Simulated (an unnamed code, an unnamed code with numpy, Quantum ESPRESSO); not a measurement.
# BeS: Seebeck coefficient, 600 K against n-type doping, fitted and tested on a withheld row

The database entry behind the starting cell differs from later determinations by our own check (0.1 to 0.3 % short, probably kX units), so it need not match the best structure at ambient conditions.

System: BeS, 1 Be and 1 S in the cell, space group F-43m. Cell as run: a = 3.391, b = 3.391, c = 3.391 Å, angles 60.0, 60.0, 60.0°, 2 atoms.

Method: DFT LDA, scalar-relativistic, plane waves, PseudoDojo norm-conserving pseudopotentials (Quantum ESPRESSO 7.5 and the unnamed code). Semilocal functionals usually give gaps that are too small, and light masses that are too light along with them. Without spin–orbit coupling the valence top is threefold; the coupling would split off one band and change the heavy-hole masses. The cutoff lies under the value recommended for these files.

Boltzmann transport in rigid bands with a constant relaxation time, without phonon drag. Mean of the diagonal.

Computed values, one withheld:

```
n-type doping (cm⁻³)  Seebeck coefficient, 600 K (μV/K)
            1.000e17                                  ?
            1.000e18                             -560.7
            3.000e18                             -466.4
            1.000e19                             -363.7
            3.000e19                             -272.1
            1.000e20                             -177.9
            3.000e20                             -104.9
            1.000e21                              -51.1
```

Q: Choose a law, fit it, and give the withheld Seebeck coefficient, 600 K (n-type doping = 1.000e17 cm⁻³).

**Law.** For a non-degenerate semiconductor the Seebeck coefficient moves by (k/e) ln 10 = 198 μV/K for each decade of carriers, a straight line in log10 n. Only rows with |S| over 200 μV/K (a picked bound, near the onset of degeneracy) and past any maximum of |S| are used. In symbols, S = c0 + c1 log10 n, with Seebeck coefficient, 600 K in μV/K.

**Fit.** Least squares on 4 rows: the means are 18.7385 for log10 n and -415.725 for the value; the sums about the means are Sxx = 1.22753 and Sxy = 239.987. So c1 = Sxy/Sxx = 195.504 and c0 = -415.725 − c1 × 18.7385 = -4079.18.

```
n-type doping (cm⁻³)  log10 n  computed      fit  computed − fit
            1.000e18       18    -560.7  -560.11           -0.59
            3.000e18   18.477    -466.4  -466.85            0.45
            1.000e19       19    -363.7  -364.60            0.90
            3.000e19   19.477    -272.1  -271.35           -0.75
```

The slope is 196 μV/K a decade, 99 % of the non-degenerate 198.

**Prediction.** At n-type doping = 1.000e17 cm⁻³, log10 n = 17, so the law predicts -755.61 μV/K. The computed value is -759.0 μV/K, 3.39 below the prediction (0.4 % of it). The row lies beyond the fitted rows, so this is an extrapolation. The miss is 4.9 times the rms residual of the fit, 0.70.

Wall times in the study that this comes from, which may hold more runs than are used here (unnamed code, LDA, BeS, 2 atoms, cutoff 1197.3 eV), all on 4 threads of Arm Neoverse V2, shared host:

| run | k-mesh | dense mesh | wall time |
| --- | --- | --- | --- |
| SCF | 6×6×6 | – | 0.52 s |
| SCF | 8×8×8 | – | 1.3 s |
| SCF, dense-mesh levels and bands, from a saved state | 8×8×8 | 22×22×22 | 9.2 s |
| SCF and states at listed k-points, from a saved state | 8×8×8 | – | 3.5 s |

[Launcher and loader lines and one remark on files are left out of these logs.]

[Logs are printed without paths, hosts, clocks, repeated set-up lines and the standing remarks that a program may print on its own settings, such as how far it seeks lower states.]

[Hosts, paths, dates, database ids (printed as entryN), source tags and the programs' standing remarks are cut or masked in the printed files.]
